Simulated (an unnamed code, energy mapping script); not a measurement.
# EuO: energy mapping under LDA+U (4.8 eV), part 3 of 3

How strongly do the moments of EuO couple under LDA+U (4.8 eV)? The plan is to run several orders and fit a Heisenberg model.

LDA with U = 4.8 eV on Eu f, ortho-atomic projectors, cold occupations, cutoff 350 eV, D4 dispersion; plane waves, U on orthogonalised atomic orbitals unless named otherwise, collinear spin, no spin–orbit coupling.

So far. Step 9 (Order 7: parallel, cell D of 6 atoms): The run ends ferromagnetic. For each magnetic atom its energy differs from the parallel run of the first cell by 0.02 meV, an error that one common reference would have brought in. Step 10 (Uncompensated ++− start in cell D (6 atoms)): The run ends ferrimagnetic, 23.24 meV a magnetic atom above the parallel order of its cell.

**11. Run 9 (parallel; cell E, 6 atoms)**

The parallel order again, as the reference for this cell.

This run holds the same structure in another cell (b 5.144 → 3.637 Å, c 6.300 → 8.909 Å, α 114.1 → 90.0°, β 106.8 → 90.0°, γ 90.0 → 120.0°).

input.yaml

```yaml
crystal:
  lattice:
    - [0.0, 2.57195, 2.57195]
    - [-2.57195, 0.0, -2.57195]
    - [-5.1439, -5.1439, 5.1439]
  atoms:
    - { symbol: Eu, position: [0.0, 0.0, 0.0], spin: 7.0 }
    - { symbol: Eu, position: [0.333333333, 0.666666667, 0.666666667], spin: 7.0 }
    - { symbol: Eu, position: [0.666666667, 0.333333333, 0.333333333], spin: 7.0 }
    - { symbol: O, position: [0.666666667, 0.333333333, 0.833333333] }
    - { symbol: O, position: [0.0, 0.0, 0.5] }
    - { symbol: O, position: [0.333333333, 0.666666667, 0.166666667] }
magnetization:
  spin_polarized: true
kpoints:
  mp_grid: { grid: [8, 8, 3] }
hamiltonian:
  xc: lda
  hubbard:
    sites:
      - { species: Eu, l: f, u_eff: 4.8 }
      - { site: 0, l: f, u_eff: 4.8, starting_ns: [{ spin: up, occupation_matrix: eu1_major }, { spin: down, occupation_matrix: eu1_minor }] }
      - { site: 1, l: f, u_eff: 4.8, starting_ns: [{ spin: up, occupation_matrix: eu1_major }, { spin: down, occupation_matrix: eu1_minor }] }
      - { site: 2, l: f, u_eff: 4.8, starting_ns: [{ spin: up, occupation_matrix: eu1_major }, { spin: down, occupation_matrix: eu1_minor }] }
    projectors: ortho-atomic
    occupation_matrices:
      eu1_major:
        matrix:
          - [0.983, 0.0, 0.0, 0.0, 0.0, 0.0, 0.0]
          - [0.0, 0.988, 0.0, 0.0, 0.0, 0.004, 0.0]
          - [0.0, 0.0, 0.988, 0.0, 0.0, 0.0, -0.004]
          - [0.0, 0.0, 0.0, 0.991, 0.0, 0.0, 0.0]
          - [0.0, 0.0, 0.0, 0.0, 0.983, 0.0, 0.0]
          - [0.0, 0.004, 0.0, 0.0, 0.0, 0.986, 0.0]
          - [0.0, 0.0, -0.004, 0.0, 0.0, 0.0, 0.986]
      eu1_minor:
        matrix:
          - [0.005, 0.0, 0.0, 0.0, 0.0, 0.0, 0.0]
          - [0.0, 0.003, 0.0, 0.0, 0.0, -0.002, 0.0]
          - [0.0, 0.0, 0.003, 0.0, 0.0, 0.0, 0.002]
          - [0.0, 0.0, 0.0, 0.002, 0.0, 0.0, 0.0]
          - [0.0, 0.0, 0.0, 0.0, 0.001, 0.0, 0.0]
          - [0.0, -0.002, 0.0, 0.0, 0.0, 0.004, 0.0]
          - [0.0, 0.0, 0.002, 0.0, 0.0, 0.0, 0.004]
  dispersion: d4
scf:
  occupations: { method: cold, width: 0.05 }
output:
  eigenvalues: true
basis:
  ecutwfc: 350.0
```

On the command line:

```sh
$ dft run input.yaml --threads 4 --pin off --max-ram 8192MiB --backend cpu --events-out ev --progress --plain --runs-dir out
```

Numbers of over 12 decimals in the logs are rounded to 6 here.

Log:

```text
[...]
Crystal: 6 atoms, lattice volume = 102.080 Å³
Basis set: ecut = 350 eV, 1539 PW (Γ)
Bands: 54, of which v1, the nominal top of the filled ones, is band 35 counted from 1 (34 counted from 0)
Symmetry: 12 space group operations
k-points: 57 of 192
[...]
Starting moments: Σ|m| = 21 μB on 3 of 6 sites
[...]
k-point 1 ↑: bands = [... 31 lower, 12.0660, 12.0660, 12.0970, 12.0970, 12.1073, 12.1115, 12.1144, 12.1197, ... 15 higher]
  k-point 2 ↑: bands = [... 31 lower, 12.0584, 12.0673, 12.0759, 12.0929, 12.1006, 12.1067, 12.1375, 12.1515, ... 15 higher]
  k-point 56 ↓: bands = [... 31 lower, 19.4048, 19.4498, 19.4693, 20.0784, 20.6029, 20.7154, 20.7331, 20.7600, ... 15 higher]
Occupation matrices written to <dir>
[key lines of the parts left out:]
SCF converged after 17 iterations
Magnetization: 21.0000 μB (45.0000 up, 24.0000 down)
Free energy (F): -27372.357477 eV
Fermi energy:    12.640256 eV
```

Wall time 19 s (4 threads of Arm Neoverse V1, shared host); peak memory 0.7 GiB.

The run ends ferromagnetic. For each magnetic atom its energy differs from the parallel run of the first cell by 0.17 meV, an error that one common reference would have brought in.

**12. Order 10: uncompensated ++−, cell E of 6 atoms**

This order reverses 4 of the 12 neighbours at 3.64 Å, 4 of the 6 neighbours at 5.14 Å and 12 of the 24 neighbours at 6.30 Å, counted for an average magnetic atom.

Changes to input.yaml since step 11:

```diff
@@ -8,3 +8,3 @@
     - { symbol: Eu, position: [0.333333333, 0.666666667, 0.666666667], spin: 7.0 }
-    - { symbol: Eu, position: [0.666666667, 0.333333333, 0.333333333], spin: 7.0 }
+    - { symbol: Eu, position: [0.666666667, 0.333333333, 0.333333333], spin: -7.0 }
     - { symbol: O, position: [0.666666667, 0.333333333, 0.833333333] }
@@ -23,3 +23,3 @@
       - { site: 1, l: f, u_eff: 4.8, starting_ns: [{ spin: up, occupation_matrix: eu1_major }, { spin: down, occupation_matrix: eu1_minor }] }
-      - { site: 2, l: f, u_eff: 4.8, starting_ns: [{ spin: up, occupation_matrix: eu1_major }, { spin: down, occupation_matrix: eu1_minor }] }
+      - { site: 2, l: f, u_eff: 4.8, starting_ns: [{ spin: up, occupation_matrix: eu1_minor }, { spin: down, occupation_matrix: eu1_major }] }
     projectors: ortho-atomic
```

Log:

```text
[...]
Crystal: 6 atoms, lattice volume = 102.080 Å³
Basis set: ecut = 350 eV, 1539 PW (Γ)
Bands: 54, of which v1, the nominal top of the filled ones, is band 35 counted from 1 (34 counted from 0)
Symmetry: 4 space group operations
k-points: 57 of 192
[...]
Starting moments: Σ|m| = 21 μB on 3 of 6 sites
[...]
k-point 1 ↑: bands = [... 31 lower, 12.1668, 12.2000, 12.2486, 12.2486, 12.4712, 12.5363, 12.5363, 14.2361, ... 15 higher]
  k-point 2 ↑: bands = [... 31 lower, 12.1505, 12.1921, 12.1997, 12.2349, 12.4228, 12.4630, 12.5170, 14.2835, ... 15 higher]
  k-point 56 ↓: bands = [... 31 lower, 13.3523, 14.5799, 16.3826, 17.6742, 17.9336, 18.1536, 18.7077, 18.9763, ... 15 higher]
Occupation matrices written to <dir>
[key lines of the parts left out:]
SCF converged after 22 iterations
Magnetization: 7.0000 μB (38.0000 up, 31.0000 down)
Free energy (F): -27372.306683 eV
Fermi energy:    12.653714 eV
```

Elapsed: 21 s, on 4 threads; peak memory 0.72 GiB; 80 s of CPU time.

The run ends ferrimagnetic, 17.03 meV a magnetic atom above the parallel order of its cell.

**13. From energies to couplings**

Each energy difference is a sum of couplings weighted by the pairs that the order reverses. A few near shells are fitted to the differences by least squares. Energies are those extrapolated to zero occupation width, not the free energies F.

The orders side by side; each is measured from the parallel order in the same cell and on the same mesh:

```
                      order  atoms  energy (meV a magnetic atom)  moments (μB)  moments kept as typed  opposed neighbours at 3.64, 5.14, 6.30 Å
         parallel in cell A      4                          0.00          6.73                    yes                                   0, 0, 0
   compensated +− in cell A      4                         24.22          6.72                    yes                                  6, 6, 12
         parallel in cell B      4                          0.00          6.73                    yes                                   0, 0, 0
   compensated +− in cell B      4                         24.43          6.72                    yes                                  8, 0, 16
         parallel in cell C      6                          0.00          6.73                    yes                                   0, 0, 0
uncompensated ++− in cell C      6                         18.03  6.72 to 6.72                    yes                            5.33, 1.33, 16
         parallel in cell D      6                          0.00          6.73                    yes                                   0, 0, 0
uncompensated ++− in cell D      6                         23.24  6.71 to 6.72                    yes                             6.67, 2.67, 8
         parallel in cell E      6                          0.00          6.73                    yes                                   0, 0, 0
uncompensated ++− in cell E      6                         17.03  6.72 to 6.73                    yes                                  4, 4, 12
```

The Heisenberg fit (each pair counts twice, positive J is ferromagnetic):

```csv
pair,distance (Å),neighbours,J (meV)
Eu–Eu,3.64,12,1.47
Eu–Eu,5.14,6,0.510
Eu–Eu,6.30,24,0.0244
Eu–Eu,7.28,12,0.0387
```

A numerical setting here is looser than careful runs use (cutoff 350 eV); how much that matters here was not tested apart from the other changes.

The first set of runs (PBE+U (6 eV)) serves for comparison.

```
                           quantity  this set  first set
                   J at 3.64 Å, meV      1.47       1.30
                   J at 5.14 Å, meV     0.510      0.382
                   J at 6.30 Å, meV    0.0244    0.00288
                   J at 7.28 Å, meV    0.0387     0.0156
ordering temperature, mean field, K       168        140
 heat-capacity peak, Monte Carlo, K       132        109
```

The coupling that led in the first set goes from 1.30 to 1.47 meV.

[Logs and program files are shortened in this print: banners, set-up blocks, solver, clock and traceback lines can be left out without a mark of their own.]

[Logs are printed without paths, hosts, clocks, repeated set-up lines and the standing remarks that a program may print on its own settings, such as how far it seeks lower states.]

[Hosts, paths, dates, database ids (printed as entryN), source tags and the programs' standing remarks are cut or masked in the printed files.]

[Where a cell is said to come from a database of computed structures, the database is the Materials Project.]
